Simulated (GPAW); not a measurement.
## Cost against accuracy in the optics of CaSe

How far do the settings move the optical read-outs of CaSe? The cell comes from an older database entry, whose edges can differ from later determinations, mostly by under a per cent.

Main program and level: GPAW 26.7.0; DFT, PBE, plane-wave PAW (GPAW data sets), scalar-relativistic, RPA, optical limit.

The database entry behind the starting cell differs from later determinations by our own check (0.1 to 0.3 % short, probably kX units), so it need not match the best structure at ambient conditions.

## 1. The structure

It takes space group Fm-3m (No. 225, cubic). Conventional cell: a = 5.912 Å, b = 5.912 Å, c = 5.912 Å, α = 90.00°, β = 90.00°, γ = 90.00°. Nearest to Se lie 6 Ca at 2.96 Å. Nearest to Ca lie 6 Se at 2.96 Å. Farther neighbours and most contacts between anions are not listed.

## 2. Ground state

First the ground state: is it a metal or has it a gap?

This step: DFT, PBE, plane-wave PAW (GPAW data sets), scalar-relativistic, ground state (GPAW 26.7.0).

File gs.py:

```python
from ase import Atoms
from ase.dft.bandgap import bandgap
from gpaw import GPAW, PW, FermiDirac

atoms = Atoms(['Se', 'Ca'],
              cell=[[0.000000000000, 2.956000000000, 2.956000000000],
                    [2.956000000000, 0.000000000000, 2.956000000000],
                    [2.956000000000, 2.956000000000, 0.000000000000]],
              scaled_positions=[[0.500000000000, 0.500000000000, 0.500000000000],
                                [0.000000000000, 0.000000000000, 0.000000000000]],
              pbc=[True, True, True])
atoms.calc = GPAW(mode=PW(500), xc='PBE', kpts={'size': (7, 7, 7), 'gamma': True},
                  occupations=FermiDirac(0.05), maxiter=150, txt='gs.txt')
print('energy (eV)', atoms.get_potential_energy())
print('Fermi level (eV)', atoms.calc.get_fermi_level())
print('valence electrons', atoms.calc.get_number_of_electrons())
print('gap (eV)', bandgap(atoms.calc, output=None)[0])
print('direct gap (eV)', bandgap(atoms.calc, direct=True, output=None)[0])
atoms.calc.write('gs.gpw')
```

On the command line:

```bash
OMP_NUM_THREADS=1 python gs.py
```

Numbers of over 12 decimals in the logs are rounded to 6 here.

Output:

```text
__  _  _
 | _ |_)|_||  |
 |__||  | ||/\| - 26.7.0

Versions:
  Python: 3.12.14
  ASE:    3.29.0
  Numpy:  2.5.5
  Scipy:  1.18.1
  Libxc:  7.0.0

Input parameters:
  mode=PW(ecut=500.0),
  kpts=MonkhorstPack(size=(7, 7, 7), gamma=True),
  maxiter=150,
  occupations=Occupations(name='fermi-dirac', width=0.05, fixmagmom=False),
  xc=XC(name='PBE')

Diagonalizing LCAO Hamiltonian
Converting LCAO to pw mode

[...]
|          7 |         4.500 |     2.000 |
|          8 |         7.863 |     0.000 |

Gap: 2.548 eV
Transition (v -> c):
  (s=0, k=0, n=7, [0.00, 0.00, 0.00]) -> (s=0, k=15, n=8, [0.43, 0.43, -0.14])
Direct/indirect transitions are different
Direct gap: 3.363 eV
Transition at: (s=0, k=0, n=7, [0.00, 0.00, 0.00])

--- standard output ---
energy (eV) -9.561859
Fermi level (eV) 5.836919
valence electrons 16.0
gap (eV) 2.548442
direct gap (eV) 3.363335
[key lines of the parts left out:]
Converged in 9 steps
Free energy:      -9.561859
dipole moment: (-19.514988, -19.514988, -19.514988)  # |e|*Ang
```

Elapsed: 7.8 s, on 1 thread of Arm Neoverse V1, shared host; peak memory 0.14 GiB.

This step gave:

* energy: -9.562 eV
* Fermi energy: 5.837 eV
* gap on the k-mesh: 2.548 eV
* direct gap on the mesh: 3.363 eV
* electrons: 16

There is a gap, 2.55 eV on this mesh (points off the mesh can give less), so no carriers' term is needed.

## 3. Bands for the response

The response needs many more empty bands than the density does.

This step: DFT, PBE, plane-wave PAW (GPAW data sets), scalar-relativistic, bands at fixed density (GPAW 26.7.0).

File nscf.py:

```python
from ase.dft.bandgap import bandgap
from gpaw import GPAW, FermiDirac

calc = GPAW('gs.gpw').fixed_density(kpts={'size': (10, 10, 10), 'gamma': True}, nbands=41, convergence={'bands': 35},
                                    occupations=FermiDirac(0.001), txt='nscf.txt')
print('gap (eV)', bandgap(calc, output=None)[0])
print('direct gap (eV)', bandgap(calc, direct=True, output=None)[0])
print('top band over the Fermi level (eV)', min(calc.get_eigenvalues(kpt=k)[34] for k in range(len(calc.get_ibz_k_points()))) - calc.get_fermi_level())
calc.write('full.gpw', mode='all')
```

On the command line:

```bash
OMP_NUM_THREADS=1 python nscf.py
```

Output:

```text
Diagonalizing LCAO Hamiltonian
Converting LCAO to pw mode
convergence criteria:
- Maximum integral of absolute [eigenst]ate change: 4e-08 eV^2 / valence electron
maximum number of iterations: 150

SCF iterations
|iter     |      energy | eigst |  dens |
|iter:   1||             | +3.68 |       |
|iter:   2||             | +2.15 |       |
|iter:   3||             | +0.97 |       |
[...]
|iter:  12||             | -6.09 |       |
|iter:  13||             | -6.71 |       |
|iter:  14||             | -7.42c|       |
SCF steps: 14
  __  _  _
 | _ |_)|_||  |
 |__||  | ||/\| - 26.7.0

Versions:
  Python: 3.12.14
  ASE:    3.29.0
  Numpy:  2.5.5
  Scipy:  1.18.1
  Libxc:  7.0.0

Input parameters:
  mode=PW(ecut=500.0),
  convergence={'bands': 35},
  gpts=array([24, 24, 24]),
  kpts=MonkhorstPack(size=(10, 10, 10), gamma=True),
  maxiter=150,
  nbands=41,
  occupations=Occupations(name='fermi-dirac', width=0.001, fixmagmom=False),
  parallel={},
  xc=XC(name='PBE')

--- standard output ---
gap (eV) 2.044872
direct gap (eV) 2.981639
top band over the Fermi level (eV) 26.332112
```

The job ended after 77 s (1 thread; peak memory 0.19 GiB).

This step gave:

```
gap on the k-mesh      : 2.045 eV
direct gap on the mesh : 2.982 eV
```

## 4. Dielectric function, RPA

Local fields let the induced charge screen the field inside the cell, which as a rule lowers ε, most along directions where the density is uneven.

This step: DFT, PBE, plane-wave PAW (GPAW data sets), scalar-relativistic, RPA, optical limit (GPAW 26.7.0).

File df.py:

```python
from gpaw.response.df import DielectricFunction

df = DielectricFunction('full.gpw', frequencies={'type': 'nonlinear', 'domega0': 0.03, 'omega2': 8},
                        ecut=60,
                        eta=0.1,
                        nbands=35,
                        txt='df.txt')
for direction in ['x']:
    df.get_dielectric_function(xc='RPA', direction=direction, filename=f'df_{direction}.csv')
```

On the command line:

```bash
OMP_NUM_THREADS=1 python df.py
```

Output:

```text
Using integrator: PointIntegrator
NonLinearFrequencyDescriptor(from 0.000 to 72.933 eV, 510 points)
Nonperiodic BCs:  [False False False]
Using integrator: PointIntegrator
NonLinearFrequencyDescriptor(from 0.000 to 72.933 eV, 510 points)
Nonperiodic BCs:  [False False False]

Calculating chi0 body with:
    Ground state adapter containing:
    Number of spins: 1
    Number of kpoints: 1000
    Number of irreducible kpoints: 47
    Number of completely occupied states: 8
    Number of partially occupied states: 8

    Linear response parametrization:
    q_c: [0.0, 0.0, 0.0]
[...]
Calculating chi0 optical extensions with:
    Ground state adapter containing:
    Number of spins: 1
    Number of kpoints: 1000
    Number of irreducible kpoints: 47
    Number of completely occupied states: 8
    Number of partially occupied states: 8

    Linear response parametrization:
    Number of frequency points: 510
    Planewave cutoff: 60.0
    Number of bands: 35
    Number of planewaves: 59
    Broadening (eta): 0.1
Integrating chi0 head and wings.

Symmetries of q_c:
    Direct symmetries (Uq -> q): 48
    Indirect symmetries (TUq -> q): 0
In total 48 allowed symmetries.

47 groups of equivalent kpoints. 95.3% reduction.

Integral kind: spectral function wings
```

Wall time 12 s (1 thread); peak memory 0.28 GiB.

This step gave:

* electronic dielectric constant ε∞, mean over x, y and z (by symmetry where fewer were run): 5.156
* main peak of Im epsilon, first axis: 4.583 eV
* centre of weight of the strongest loss peak in the window: 14.66 eV

The Im ε, E ∥ x has structure finer than the step of the table below, so its rows give means over 1 eV, whole bins alone (the curve runs from 0 to 21.9 eV). Peaks (eV: height): 4.6: 6.83, 5.2: 6.73, 5.5: 6.79, 6.3: 6.78, 7.0: 6.13, 11.6: 2.59.

Values under the direct gap are tails of Lorentzian lines. Table of Im ε, E ∥ x by photon energy; means over each step:

photon energy (eV), Im ε, E ∥ x and a bar:
```
        1       0.03 
        2       0.11 
        3       1.38 #######
        4       4.92 ########################
        5       6.10 ##############################
        6       6.13 ##############################
        7       5.77 ############################
        8       3.81 ###################
        9       2.08 ##########
       10       1.58 ########
       11       1.74 ########
       12       1.68 ########
       13       0.89 ####
       14       0.66 ###
       15       0.52 ##
       16       0.50 ##
       17       0.57 ###
       18       0.48 ##
       19       0.44 ##
       20       0.28 #
       21       0.31 #
```

## 5. ALDA kernel

ALDA on top of RPA lets exchange and correlation respond too.

This step: DFT, PBE, plane-wave PAW (GPAW data sets), scalar-relativistic, linear-response TDDFT with the ALDA kernel, optical limit (GPAW 26.7.0).

df.py: that of step 4 with these lines changed.

```diff
@@ -8,2 +8,2 @@
 for direction in ['x']:
-    df.get_dielectric_function(xc='RPA', direction=direction, filename=f'df_{direction}.csv')
+    df.get_dielectric_function(xc='ALDA', direction=direction, filename=f'df_{direction}.csv')
```

On the command line:

```bash
OMP_NUM_THREADS=1 python df.py
```

Output:

```text
Using integrator: PointIntegrator
NonLinearFrequencyDescriptor(from 0.000 to 72.933 eV, 510 points)
Nonperiodic BCs:  [False False False]
Using integrator: PointIntegrator
NonLinearFrequencyDescriptor(from 0.000 to 72.933 eV, 510 points)
Nonperiodic BCs:  [False False False]

Calculating chi0 body with:
    Ground state adapter containing:
    Number of spins: 1
    Number of kpoints: 1000
    Number of irreducible kpoints: 47
    Number of completely occupied states: 8
    Number of partially occupied states: 8

    Linear response parametrization:
    q_c: [0.0, 0.0, 0.0]
[...]
Calculating chi0 optical extensions with:
    Ground state adapter containing:
    Number of spins: 1
    Number of kpoints: 1000
    Number of irreducible kpoints: 47
    Number of completely occupied states: 8
    Number of partially occupied states: 8

    Linear response parametrization:
    Number of frequency points: 510
    Planewave cutoff: 60.0
    Number of bands: 35
    Number of planewaves: 59
    Broadening (eta): 0.1
Integrating chi0 head and wings.

Symmetries of q_c:
    Direct symmetries (Uq -> q): 48
    Indirect symmetries (TUq -> q): 0
In total 48 allowed symmetries.

47 groups of equivalent kpoints. 95.3% reduction.

Integral kind: spectral function wings
```

The job ended after 13 s (1 thread; peak memory 0.56 GiB).

Numbers from this step:

| Quantity | Value |
| --- | --- |
| electronic dielectric constant ε∞, mean over x, y and z (by symmetry where fewer were run) | 5.574 |
| main peak of Im epsilon, first axis | 5.484 eV |
| centre of weight of the strongest loss peak in the window | 15.34 eV |

The Im ε has structure finer than the step of the table below, so its rows give means over 0.5 eV, whole bins alone (the curve runs from 0 to 21.9 eV). Peaks (eV: height): base run 4.56: 6.83, 5.17: 6.73, 5.51: 6.79, 6.28: 6.78, 6.99: 6.13, 11.63: 2.59; ALDA kernel 4.56: 7.89, 5.12: 7.79, 5.47: 7.95, 6.28: 7.88, 6.93: 6.91, 11.56: 2.63.

The runs together. The Im ε by photon energy; means over each step:

| photon energy (eV) | base run | ALDA kernel |
| --- | --- | --- |
| 0.5 | 0.0152 | 0.0173 |
| 1.0 | 0.0331 | 0.0376 |
| 1.5 | 0.0580 | 0.0661 |
| 2.0 | 0.101 | 0.116 |
| 2.5 | 0.218 | 0.249 |
| 3.0 | 1.17 | 1.34 |
| 3.5 | 3.31 | 3.85 |
| 4.0 | 5.20 | 5.95 |
| 4.5 | 6.03 | 6.95 |
| 5.0 | 5.89 | 6.81 |
| 5.5 | 6.35 | 7.37 |
| 6.0 | 5.92 | 6.92 |
| 6.5 | 5.92 | 6.76 |
| 7.0 | 5.75 | 6.40 |
| 7.5 | 5.34 | 5.21 |
| 8.0 | 3.52 | 3.49 |
| 8.5 | 3.20 | 2.95 |
| 9.0 | 2.00 | 1.71 |
| 9.5 | 1.37 | 1.34 |
| 10.0 | 1.69 | 1.61 |
| 10.5 | 1.60 | 1.65 |
| 11.0 | 1.65 | 1.77 |
| 11.5 | 2.20 | 2.25 |
| 12.0 | 1.53 | 1.42 |
| 12.5 | 1.13 | 1.06 |
| 13.0 | 0.881 | 0.834 |
| 13.5 | 0.724 | 0.724 |
| 14.0 | 0.653 | 0.694 |
| 14.5 | 0.603 | 0.583 |
| 15.0 | 0.495 | 0.511 |
| 15.5 | 0.588 | 0.592 |
| 16.0 | 0.485 | 0.488 |
| 16.5 | 0.440 | 0.471 |
| 17.0 | 0.616 | 0.648 |
| 17.5 | 0.571 | 0.558 |
| 18.0 | 0.507 | 0.455 |
| 18.5 | 0.402 | 0.385 |
| 19.0 | 0.466 | 0.429 |
| 19.5 | 0.350 | 0.306 |
| 20.0 | 0.261 | 0.251 |
| 20.5 | 0.300 | 0.301 |
| 21.0 | 0.318 | 0.299 |
| 21.5 | 0.267 | 0.272 |

ε∞ goes from 5.16 to 5.57, the main peak, at 4.58 eV before, now lies at 5.48 eV (another peak of like height takes the lead) and the centre of weight of the strongest loss peak goes from 14.7 to 15.3 eV, at about the same cost with the bands' step included (this step alone took 13 s, against 12 s).

## 6. What came out

```json
{
  "electronic dielectric constant ε∞, mean over x, y and z (by symmetry where fewer were run) (RPA)": "5.16",
  "main peak of Im epsilon, first axis": "4.58 eV",
  "centre of weight of the strongest loss peak in the window, first axis": "14.7 eV"
}
```

**Reading.** ε∞ moves in “ALDA kernel” (+8 %). On the mesh the gap is 2.04 eV and the least direct gap 2.98 eV, so on this mesh the band edges lie at different points. In the base spectrum excitons and phonon-assisted transitions are missing; PBE gaps are as a rule too small, which pulls the onset down and ε∞ up. The sum runs over mesh points, so small or evenly spaced maxima can still be ripples of the mesh.

[Machine, clock and banner lines and Python warnings are left out of the logs.]

[Logs are printed without paths, hosts, clocks, repeated set-up lines and the standing remarks that a program may print on its own settings, such as how far it seeks lower states.]

[Hosts, paths, dates, database ids (printed as entryN), source tags and the programs' standing remarks are cut or masked in the printed files.]
